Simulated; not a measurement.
# Preparing BaTiO3 (R3m) as a host crystal, part 2 of 2

Aim: the runs on the perfect crystal BaTiO3 (R3m) that a defect calculation needs first.

Plane-wave PAW DFT, PBEsol; relaxation of the defect-free supercell in its symmetry (the session's first sound run).

So far: The structure; Defect free supercell relaxed in its symmetry.

## Step 3: Defect free supercell relaxed from displaced atoms

This step: plane-wave PAW DFT, PBEsol; relaxation of the defect-free supercell from random displacements, a test of the host's stability.

Input file pristine.rattled/input.yaml:

```yaml
crystal:
  lattice:
    - [5.6345952377, 3.2531350443, 4.6165931971]
    - [-5.6345952377, 3.2531350443, 4.6165931971]
    - [0.0, -6.5062701875, 4.6165931275]
  atoms:
    - { symbol: Ba, position: [0.000192783, 0.000192783, 0.000192783] }
    - { symbol: Ti, position: [0.2557185588, 0.2557185588, 0.2557185588] }
    - { symbol: O, position: [0.2442632416, 0.491112675, 0.2442632416] }
    - { symbol: O, position: [0.2442632416, 0.2442632416, 0.491112675] }
    - { symbol: O, position: [0.491112675, 0.2442632416, 0.2442632416] }
    - { symbol: Ba, position: [0.000192783, 0.000192783, 0.500192783] }
    - { symbol: Ti, position: [0.2557185588, 0.2557185588, 0.7557185588] }
    - { symbol: O, position: [0.2442632416, 0.491112675, 0.7442632416] }
    - { symbol: O, position: [0.2442632416, 0.2442632416, 0.991112675] }
    - { symbol: O, position: [0.491112675, 0.2442632416, 0.7442632416] }
    - { symbol: Ba, position: [0.000192783, 0.500192783, 0.000192783] }
    - { symbol: Ti, position: [0.2557185588, 0.7557185588, 0.2557185588] }
    - { symbol: O, position: [0.2442632416, 0.991112675, 0.2442632416] }
    - { symbol: O, position: [0.2442632416, 0.7442632416, 0.491112675] }
    - { symbol: O, position: [0.491112675, 0.7442632416, 0.2442632416] }
    - { symbol: Ba, position: [0.000192783, 0.500192783, 0.500192783] }
    - { symbol: Ti, position: [0.2557185588, 0.7557185588, 0.7557185588] }
    - { symbol: O, position: [0.2442632416, 0.991112675, 0.7442632416] }
    - { symbol: O, position: [0.2442632416, 0.7442632416, 0.991112675] }
    - { symbol: O, position: [0.491112675, 0.7442632416, 0.7442632416] }
    - { symbol: Ba, position: [0.500192783, 0.000192783, 0.000192783] }
    - { symbol: Ti, position: [0.7557185588, 0.2557185588, 0.2557185588] }
    - { symbol: O, position: [0.7442632416, 0.491112675, 0.2442632416] }
    - { symbol: O, position: [0.7442632416, 0.2442632416, 0.491112675] }
    - { symbol: O, position: [0.991112675, 0.2442632416, 0.2442632416] }
    - { symbol: Ba, position: [0.500192783, 0.000192783, 0.500192783] }
    - { symbol: Ti, position: [0.7557185588, 0.2557185588, 0.7557185588] }
    - { symbol: O, position: [0.7442632416, 0.491112675, 0.7442632416] }
    - { symbol: O, position: [0.7442632416, 0.2442632416, 0.991112675] }
    - { symbol: O, position: [0.991112675, 0.2442632416, 0.7442632416] }
    - { symbol: Ba, position: [0.500192783, 0.500192783, 0.000192783] }
    - { symbol: Ti, position: [0.7557185588, 0.7557185588, 0.2557185588] }
    - { symbol: O, position: [0.7442632416, 0.991112675, 0.2442632416] }
    - { symbol: O, position: [0.7442632416, 0.7442632416, 0.491112675] }
    - { symbol: O, position: [0.991112675, 0.7442632416, 0.2442632416] }
    - { symbol: Ba, position: [0.500192783, 0.500192783, 0.500192783] }
    - { symbol: Ti, position: [0.7557185588, 0.7557185588, 0.7557185588] }
    - { symbol: O, position: [0.7442632416, 0.991112675, 0.7442632416] }
    - { symbol: O, position: [0.7442632416, 0.7442632416, 0.991112675] }
    - { symbol: O, position: [0.991112675, 0.7442632416, 0.7442632416] }
basis:
  ecutwfc: 420
  xc_grid: 2
hamiltonian:
  xc: pbesol
kpoints:
  mp_grid: { grid: [1, 1, 1] }
scf:
  occupations: { method: fermi_dirac, width: 0.01 }
  max_iter: 100
  lower_state_search: "off"
output:
  forces: true
relax:
  f_tol: 0.015
  max_steps: 120
  random_displacement: { amplitude: 0.06, seed: 5873 }
checkpoint:
  write: "../pristine.rattled.run"
  compress: false
  write_wavefunctions: false
  write_every: 100000
```

On the command line:

```bash
$ dft run input.yaml --threads 4 --pin off --max-ram 9420MiB --backend cpu --events-out ev --progress --plain --runs-dir out
```

Numbers of over 12 decimals in the logs are rounded to 6 here.

Log:

```text
[...]
Crystal: 40 atoms, lattice volume = 507.736 Å³
Basis set: ecut = 420 eV, 9861 PW (Γ), exchange–correlation on 108×108×108 points (8 copies of the dense FFT grid, shifted against one another)
Bands: 200, of which v1, the nominal top of the filled ones, is band 160 counted from 1 (159 counted from 0)
Symmetry: 1 space group operations
k-points: 1
[...]
SCF iter   1: F=—  HF=-80215.365691 eV  |F-HF|=—  |Δ(HF+E_count)|=         —  Δρ=1.27e-2  dr2=5.71e-1  ethr=1.77e-3  ⟨swp⟩=6.0  Hψ=839  notcnv=0
[...]
SCF iter   6: F=-80215.202962 eV  HF=-80215.202961 eV  |F-HF|=9.89e-8  |Δ(HF+E_count)|=   1.94e-6  Δρ=1.32e-5  dr2=8.34e-7  ethr=1.76e-9  ⟨swp⟩=5.0  Hψ=660  notcnv=0
SCF 1 converged in 6 iterations: F = -80215.202962 eV  dr2 = 8.34e-7
[...]
relax step   1: F+E_penalty+E_count = -80215.20296155 eV  Δ(F+E_penalty+E_count) = +0.000e0 eV  max|allowed force component| = 3.167e0 eV/Å  Δτ_max = 0.0000 Å  (6 SCF iters, dr2 threshold 5.63e-6 eV, accepted)
[...]
relax step   2: F+E_penalty+E_count = -80216.43686252 eV  Δ(F+E_penalty+E_count) = -1.234e0 eV  max|allowed force component| = 2.043e0 eV/Å  Δτ_max = 0.1945 Å  (6 SCF iters, dr2 threshold 1.00e-4 eV, accepted)
relax step   3: F+E_penalty+E_count = -80216.91781528 eV  Δ(F+E_penalty+E_count) = -4.810e-1 eV  max|allowed force component| = 8.813e-1 eV/Å  Δτ_max = 0.1975 Å  (6 SCF iters, dr2 threshold 1.00e-4 eV, accepted)
relax step   4: F+E_penalty+E_count = -80217.63906800 eV  Δ(F+E_penalty+E_count) = -7.213e-1 eV  max|allowed force component| = 1.691e-1 eV/Å  Δτ_max = 0.1786 Å  (6 SCF iters, dr2 threshold 1.00e-4 eV, accepted)
relax step   5: F+E_penalty+E_count = -80217.65144566 eV  Δ(F+E_penalty+E_count) = -1.238e-2 eV  max|allowed force component| = 6.297e-2 eV/Å  Δτ_max = 0.0223 Å  (6 SCF iters, dr2 threshold 1.79e-6 eV, accepted)
relax step   6: F+E_penalty+E_count = -80217.65333978 eV  Δ(F+E_penalty+E_count) = -1.894e-3 eV  max|allowed force component| = 4.578e-3 eV/Å  Δτ_max = 0.0040 Å  (6 SCF iters, dr2 threshold 2.48e-7 eV, accepted)
iter 1 solved again at ethr=2.67e-11 eV; its pass at ethr=3.10e-3 eV (dr2=8.55e-8 eV) is discarded
[...]
SCF iter   6: F=-80217.653340 eV  HF=-80217.653340 eV  |F-HF|=2.91e-11  |Δ(HF+E_count)|=  1.31e-10  Δρ=1.44e-7  dr2=6.18e-11  ethr=1.00e-12  ⟨swp⟩=2.0  Hψ=377  notcnv=0
SCF 7 converged in 6 iterations: F = -80217.653340 eV  dr2 = 6.18e-11
relax step   7: F+E_penalty+E_count = -80217.65333978 eV  Δ(F+E_penalty+E_count) = -4.948e-10 eV  max|allowed force component| = 4.575e-3 eV/Å  Δτ_max = 0.0000 Å  (6 SCF iters, accepted)
SCF converged after 6 iterations
Free energy (F): -80217.653340 eV
[...]
Internal energy: -80217.653340 eV  (E = F + TS)
E sigma→0 (E₀):  -80217.653340 eV
Fermi energy:    11.767931 eV
[...]
--- Forces (eV/Å), atoms counted from 1 ---
  atom   1  Ba    -0.00025335    -0.00027180     0.00101275
  atom   2  Ti     0.00359193    -0.00043279     0.00089447
  atom   3  O     -0.00217323     0.00206692     0.00038866
  atom   4  O     -0.00008807     0.00047194    -0.00120268
  atom   5  O     -0.00107380     0.00057080    -0.00124857
  atom   6  Ba     0.00012740    -0.00085246    -0.00087613
  atom   7  Ti     0.00111385    -0.00006279    -0.00037426
  atom   8  O      0.00179238     0.00035071    -0.00101454
  atom   9  O      0.00058173    -0.00057596    -0.00218017
  atom  10  O      0.00077535    -0.00150571    -0.00085525
  atom  11  Ba     0.00094915     0.00013152     0.00143142
  atom  12  Ti    -0.00031337    -0.00132565     0.00083972
  atom  13  O     -0.00177243     0.00292041     0.00211415
  atom  14  O      0.00024242    -0.00214730     0.00159127
  atom  15  O      0.00117170     0.00118480    -0.00038867
  atom  16  Ba    -0.00111063    -0.00049783     0.00119249
  atom  17  Ti    -0.00269573    -0.00037204     0.00019645
  atom  18  O      0.00038832     0.00062213    -0.00189395
  atom  19  O     -0.00022363    -0.00030274     0.00137712
  atom  20  O      0.00045152     0.00131078    -0.00002223
  atom  21  Ba     0.00090614    -0.00016864     0.00168310
  atom  22  Ti     0.00201471    -0.00081384    -0.00457575
  atom  23  O     -0.00180764     0.00088710     0.00210704
  atom  24  O      0.00030615    -0.00263686     0.00214419
  atom  25  O      0.00036546     0.00043030    -0.00142792
  atom  26  Ba    -0.00048661     0.00033992     0.00106812
  atom  27  Ti     0.00024114    -0.00012682     0.00158192
  atom  28  O      0.00089770     0.00039466    -0.00005876
  atom  29  O     -0.00002712    -0.00239456    -0.00182075
  atom  30  O      0.00037669    -0.00071023     0.00001947
  atom  31  Ba    -0.00125668    -0.00072651     0.00047509
  atom  32  Ti    -0.00145744    -0.00006274     0.00038874
  atom  33  O     -0.00278704     0.00013920    -0.00269381
  atom  34  O      0.00122928    -0.00211892    -0.00075473
  atom  35  O     -0.00013466     0.00140595     0.00121747
  atom  36  Ba    -0.00119348    -0.00027303     0.00018922
  atom  37  Ti    -0.00268657     0.00157154    -0.00213440
  atom  38  O     -0.00065328     0.00186017     0.00024977
  atom  39  O      0.00197005     0.00011901    -0.00034399
  atom  40  O      0.00270246     0.00160936     0.00168120
  max |Σ_I F_I| component: 2.27e-5 eV/Å
--- Relaxed structure (7 steps of the walk, 7 accepted, 0 SCFs on fresh bases) ---
  F+E_penalty+E_count = -80217.65333978 eV   max|allowed force component| = 4.575e-3 eV/Å
  atoms:
    - { symbol: Ba, position: [0.003693, 0.003654, 0.004975] }
    - { symbol: Ti, position: [0.262735, 0.262727, 0.264098] }
    - { symbol: O, position: [0.238566, 0.488249, 0.239866] }
    - { symbol: O, position: [0.238527, 0.238447, 0.489661] }
    - { symbol: O, position: [0.488302, 0.238374, 0.239845] }
    - { symbol: Ba, position: [0.003706, 0.003639, 0.505018] }
    - { symbol: Ti, position: [0.262756, 0.262771, 0.764063] }
    - { symbol: O, position: [0.238419, 0.488318, 0.739820] }
    - { symbol: O, position: [0.238522, 0.238527, 0.989624] }
    - { symbol: O, position: [0.488310, 0.238577, 0.739789] }
    - { symbol: Ba, position: [0.003651, 0.503625, 0.004985] }
    - { symbol: Ti, position: [0.262741, 0.762695, 0.264045] }
    - { symbol: O, position: [0.238394, 0.988217, 0.239813] }
    - { symbol: O, position: [0.238471, 0.738474, 0.489608] }
    - { symbol: O, position: [0.488303, 0.738525, 0.239851] }
    - { symbol: Ba, position: [0.003675, 0.503657, 0.504987] }
    - { symbol: Ti, position: [0.262778, 0.762685, 0.764079] }
    - { symbol: O, position: [0.238548, 0.988268, 0.739900] }
    - { symbol: O, position: [0.238487, 0.738400, 0.989626] }
    - { symbol: O, position: [0.488298, 0.738410, 0.739841] }
    - { symbol: Ba, position: [0.503665, 0.003670, 0.004998] }
    - { symbol: Ti, position: [0.762792, 0.262731, 0.264090] }
    - { symbol: O, position: [0.738445, 0.488244, 0.239809] }
    - { symbol: O, position: [0.738486, 0.238458, 0.489606] }
    - { symbol: O, position: [0.988361, 0.238545, 0.239862] }
    - { symbol: Ba, position: [0.503675, 0.003623, 0.504992] }
    - { symbol: Ti, position: [0.762746, 0.262728, 0.764051] }
    - { symbol: O, position: [0.738507, 0.488298, 0.739816] }
    - { symbol: O, position: [0.738558, 0.238517, 0.989604] }
    - { symbol: O, position: [0.988297, 0.238467, 0.739770] }
    - { symbol: Ba, position: [0.503694, 0.503617, 0.005007] }
    - { symbol: Ti, position: [0.762771, 0.762734, 0.264056] }
    - { symbol: O, position: [0.738671, 0.988296, 0.239807] }
    - { symbol: O, position: [0.738495, 0.738534, 0.489608] }
    - { symbol: O, position: [0.988294, 0.738323, 0.239813] }
    - { symbol: Ba, position: [0.503709, 0.503649, 0.504971] }
    - { symbol: Ti, position: [0.762737, 0.762715, 0.764120] }
    - { symbol: O, position: [0.738417, 0.988272, 0.739871] }
    - { symbol: O, position: [0.738431, 0.738504, 0.989669] }
    - { symbol: O, position: [0.988252, 0.738515, 0.739854] }
```

Elapsed: 16 s, on 4 threads of Arm Neoverse V1, shared host; peak memory 0.63 GiB; 61 s of CPU time.

Step by step:

| step | energy less that of the first step (eV) | largest force component (eV/Å) |
| --- | --- | --- |
| 1 | 0.0000 | 3.1674 |
| 2 | -1.2339 | 2.0434 |
| 3 | -1.7149 | 0.8813 |
| 4 | -2.4361 | 0.1691 |
| 5 | -2.4485 | 0.0630 |
| 6 | -2.4504 | 0.0046 |
| 7 | -2.4504 | 0.0046 |

The atoms that moved most (Å, from the sites as typed, ahead of the random displacement, the mean shift of all atoms taken out):

| atom | dx | dy | dz | length |
| --- | --- | --- | --- | --- |
| Ti22 | 0.000 | 0.000 | 0.108 | 0.108 |
| Ti7 | 0.000 | 0.000 | 0.108 | 0.108 |
| Ti37 | 0.000 | 0.000 | 0.108 | 0.108 |
| Ti32 | 0.000 | 0.000 | 0.108 | 0.108 |
| Ti2 | 0.000 | 0.000 | 0.108 | 0.108 |
| Ti17 | 0.000 | 0.000 | 0.108 | 0.108 |
| Ti27 | 0.000 | 0.000 | 0.108 | 0.108 |
| Ti12 | 0.000 | 0.000 | 0.108 | 0.108 |

The relaxed structure:

```xyz
40
Lattice="5.6346 3.2531 4.6166 -5.6346 3.2531 4.6166 0.0000 -6.5063 4.6166" Properties=species:S:1:pos:R:3 pbc="T T T"
Ba    0.0002   -0.0085    0.0569
Ti    0.0000   -0.0089    3.6451
O    -1.4069    0.8038    4.4628
O     0.0004   -1.6342    4.4626
O     1.4082    0.8035    4.4620
Ba    0.0004   -3.2619    2.3654
Ti   -0.0001   -3.2616    5.9535
O    -1.4081   -2.4493    6.7705
O     0.0000   -4.8869    6.7710
O     1.4071   -2.4486    6.7710
Ba   -2.8172    1.6178    2.3649
Ti   -2.8170    1.6179    5.9530
O    -4.2249    2.4300    6.7699
O    -2.8173   -0.0074    6.7705
O    -1.4099    2.4305    6.7711
Ba   -2.8172   -1.6352    4.6735
Ti   -2.8168   -1.6353    8.2616
O    -4.2244   -0.8230    9.0795
O    -2.8168   -3.2608    9.0786
O    -1.4093   -0.8230    9.0788
Ba    2.8173    1.6179    2.3652
Ti    2.8176    1.6179    5.9536
O     1.4098    2.4303    6.7702
O     2.8175   -0.0074    6.7705
O     4.2249    2.4307    6.7715
Ba    2.8176   -1.6353    4.6733
Ti    2.8174   -1.6351    8.2615
O     1.4098   -0.8225    9.0791
O     2.8175   -3.2601    9.0794
O     4.2250   -0.8223    9.0787
Ba    0.0004    3.2443    4.6735
Ti    0.0002    3.2447    8.2617
O    -1.4065    4.0578    9.0798
O    -0.0002    1.6195    9.0792
O     1.4085    4.0566    9.0782
Ba    0.0003   -0.0084    6.9818
Ti    0.0001   -0.0091   10.5700
O    -1.4078    0.8034   11.3871
O    -0.0004   -1.6344   11.3873
O     1.4072    0.8037   11.3874
```

The relaxation ends 61 meV an atom lower than the displaced start, with a largest force component of 0.0046 eV/Å.

## Step 4: Host on a dense mesh

This step: plane-wave PAW DFT, PBEsol; single point of the defect-free host, a test of the k-point sampling.

System of this step: BaTiO3 (R3m). Symmetry: R3m, No. 160, trigonal system. Conventional cell: a = 5.635 Å, b = 5.635 Å, c = 6.925 Å, α = 90.00°, β = 90.00°, γ = 120.00°. Nearest to Ba lie 12 O at 2.76 to 2.89 Å. Nearest to Ti lie 6 O at 1.88 to 2.12 Å. Nearest to O lie 2 Ti at 1.88 to 2.12 Å and 4 Ba at 2.76 to 2.89 Å. Farther neighbours and most contacts between anions are not listed.

Input file dense/input.yaml:

```yaml
crystal:
  lattice:
    - [2.8172976188, 1.6265675222, 2.3082965986]
    - [-2.8172976188, 1.6265675222, 2.3082965986]
    - [0.0, -3.2531350937, 2.3082965637]
  atoms:
    - { symbol: Ba, position: [0.0003855659, 0.0003855659, 0.0003855659] }
    - { symbol: Ti, position: [0.5114371177, 0.5114371177, 0.5114371177] }
    - { symbol: O, position: [0.4885264832, 0.98222535, 0.4885264832] }
    - { symbol: O, position: [0.4885264832, 0.4885264832, 0.98222535] }
    - { symbol: O, position: [0.98222535, 0.4885264832, 0.4885264832] }
basis:
  ecutwfc: 420
  xc_grid: 2
hamiltonian:
  xc: pbesol
kpoints:
  mp_grid: { grid: [7, 7, 7] }
scf:
  occupations: { method: fermi_dirac, width: 0.01 }
  max_iter: 100
  lower_state_search: "off"
checkpoint:
  write: "../dense.run"
  compress: false
  write_wavefunctions: false
  write_every: 100000
```

Log:

```text
[...]
Crystal: 5 atoms, lattice volume = 63.467 Å³
Basis set: ecut = 420 eV, 1237 PW (Γ), exchange–correlation on 54×54×54 points (8 copies of the dense FFT grid, shifted against one another)
Bands: 25, of which v1, the nominal top of the filled ones, is band 20 counted from 1 (19 counted from 0)
Symmetry: 6 space group operations
[...]
k-points: 44 of 343 (time reversal used)
[...]
SCF iter   1: F=—  HF=-10027.518647 eV  |F-HF|=—  |Δ(HF+E_count)|=         —  Δρ=1.70e-2  dr2=1.58e-1  ethr=1.77e-3  ⟨swp⟩=6.4  Hψ=5601  notcnv=0
[...]
SCF iter   6: F=-10027.483966 eV  HF=-10027.483966 eV  |F-HF|=1.62e-9  |Δ(HF+E_count)|=   5.29e-8  Δρ=7.08e-6  dr2=1.82e-8  ethr=2.50e-10  ⟨swp⟩=3.7  Hψ=3047  notcnv=0
SCF 1 converged in 6 iterations: F = -10027.483966 eV  dr2 = 1.82e-8
[...]
SCF converged after 6 iterations
Free energy (F): -10027.483966 eV
[...]
Internal energy: -10027.483966 eV  (E = F + TS)
E sigma→0 (E₀):  -10027.483966 eV
Fermi energy:    11.387647 eV
[...]
```

Elapsed: 2 s, on 4 threads; peak memory 0.4 GiB; 7.2 s of CPU time.

## Step 5: Defect free supercell at the zone centre

The supercell is run at the zone centre, to see how far that sampling misses the dense mesh.

System of this step: BaTiO3 (R3m). Symmetry: R3m, No. 160, trigonal system. The conventional cell has a = 5.635 Å, b = 5.635 Å, c = 6.925 Å, α = 90.00°, β = 90.00°, γ = 120.00°. Nearest to Ba lie 12 O at 2.76 to 2.89 Å. Ti has 6 O at 1.88 to 2.12 Å nearest. O has 2 Ti at 1.88 to 2.12 Å and 4 Ba at 2.76 to 2.89 Å nearest. Farther neighbours and most contacts between anions are not listed.

pristine.sampling_gamma/input.yaml, as its differences from pristine.rattled/input.yaml of step 3:

```diff
@@ -57,10 +57,4 @@
   lower_state_search: "off"
-output:
-  forces: true
-relax:
-  f_tol: 0.015
-  max_steps: 120
-  random_displacement: { amplitude: 0.06, seed: 5873 }
 checkpoint:
-  write: "../pristine.rattled.run"
+  write: "../pristine.sampling_gamma.run"
   compress: false
```

Log:

```text
[...]
Crystal: 40 atoms, lattice volume = 507.736 Å³
Basis set: ecut = 420 eV, 9861 PW (Γ), exchange–correlation on 108×108×108 points (8 copies of the dense FFT grid, shifted against one another)
Bands: 200, of which v1, the nominal top of the filled ones, is band 160 counted from 1 (159 counted from 0)
Symmetry: 48 space group operations
[...]
k-points: 1
[...]
SCF iter   1: F=—  HF=-80216.052265 eV  |F-HF|=—  |Δ(HF+E_count)|=         —  Δρ=1.25e-2  dr2=5.38e-1  ethr=1.77e-3  ⟨swp⟩=6.0  Hψ=839  notcnv=0
[...]
SCF iter   3: F=—  HF=-80215.897290 eV  |F-HF|=—  |Δ(HF+E_count)|=   6.21e-3  Δρ=1.12e-3  dr2=4.09e-3  ethr=1.14e-5  ⟨swp⟩=3.0  Hψ=333  notcnv=0  defer=20
automatic band count: iteration 3 solves 186 bands in place of 200: the levels show a gap, and the empty bands left out lie too high to hold charge; the band table lists the bands solved (type scf.n_extra_bands for more)
SCF iter   4: F=—  HF=-80215.897560 eV  |F-HF|=—  |Δ(HF+E_count)|=   2.71e-4  Δρ=1.52e-4  dr2=1.12e-4  ethr=1.28e-6  ⟨swp⟩=2.0  Hψ=240  notcnv=0  defer=20
[...]
SCF iter   7: F=-80215.895306 eV  HF=-80215.895306 eV  |F-HF|=3.45e-8  |Δ(HF+E_count)|=   4.42e-7  Δρ=4.19e-6  dr2=6.47e-8  ethr=3.13e-11  ⟨swp⟩=3.0  Hψ=580  notcnv=0
SCF 1 converged in 7 iterations: F = -80215.895306 eV  dr2 = 6.47e-8
[...]
SCF converged after 7 iterations
Free energy (F): -80215.895306 eV
[...]
Internal energy: -80215.895306 eV  (E = F + TS)
E sigma→0 (E₀):  -80215.895306 eV
Fermi energy:    11.407071 eV
[...]
```

The job ended after 2.3 s (4 threads; peak memory 0.63 GiB).

## Step 6: Defect free supercell at the quarter point

The supercell is run at one point off the zone centre, to see how far that sampling misses the dense mesh.

pristine.sampling_quarter/input.yaml, as its differences from pristine.sampling_gamma/input.yaml of step 5:

```diff
@@ -52,3 +52,3 @@
 kpoints:
-  mp_grid: { grid: [1, 1, 1] }
+  mp_grid: { grid: [1, 1, 1], shift: [0.25, 0.25, 0.25] }
 scf:
@@ -58,3 +58,3 @@
 checkpoint:
-  write: "../pristine.sampling_gamma.run"
+  write: "../pristine.sampling_quarter.run"
   compress: false
```

Log:

```text
[...]
Crystal: 40 atoms, lattice volume = 507.736 Å³
Basis set: ecut = 420 eV, 9861 PW (Γ), exchange–correlation on 108×108×108 points (8 copies of the dense FFT grid, shifted against one another)
Bands: 200, of which v1, the nominal top of the filled ones, is band 160 counted from 1 (159 counted from 0)
Symmetry: 48 space group operations
[...]
k-points: 1
[...]
SCF iter   1: F=—  HF=-80220.312528 eV  |F-HF|=—  |Δ(HF+E_count)|=         —  Δρ=1.77e-2  dr2=1.39e0  ethr=1.77e-3  ⟨swp⟩=6.0  Hψ=838  notcnv=0
[...]
SCF iter   7: F=-80220.013709 eV  HF=-80220.013709 eV  |F-HF|=9.17e-10  |Δ(HF+E_count)|=   3.85e-8  Δρ=1.50e-6  dr2=8.71e-9  ethr=3.13e-11  ⟨swp⟩=4.0  Hψ=386  notcnv=0
SCF 1 converged in 7 iterations: F = -80220.013709 eV  dr2 = 8.71e-9
[...]
SCF converged after 7 iterations
Free energy (F): -80220.013709 eV
[...]
Internal energy: -80220.013709 eV  (E = F + TS)
E sigma→0 (E₀):  -80220.013709 eV
Fermi energy:    11.545265 eV
[...]
```

It took 3.9 s on 4 threads; peak memory 0.82 GiB; 14 s of CPU time.

## Step 7: Summary of results

```
supercell relaxed in its symmetry less the displaced and relaxed one : 0.000 eV
energy an atom at the zone centre alone less that on the dense mesh  : 0.099 eV
energy an atom at one point at (¼, ¼, ¼) less that on the dense mesh : -0.004 eV
```

Step 2: From the first step to the last the energy fell by 1.758 eV, and the largest move was 0.11 Å (Ti2 and 7 other atoms alike). Step 3: The energy fell by 2.450 eV from the randomly displaced start; against the sites as typed, Ti22 ends farthest off, by 0.11 Å, once the mean shift is taken out. The displaced cell ends within 0.01 eV of the symmetric one relaxed in its symmetry, so no lower structure shows in this supercell. All at zero temperature.

[Logs are printed without paths, hosts, clocks, repeated set-up lines and the standing remarks that a program may print on its own settings, such as how far it seeks lower states.]

[Hosts, paths, dates, database ids (printed as entryN), source tags and the programs' standing remarks are cut or masked in the printed files.]

[Runs of the host that timed out are not shown.]

[For some hosts the program warned that the k-mesh of the response run may be too coarse for force constants and the static dielectric constant; such warnings are not always shown.]
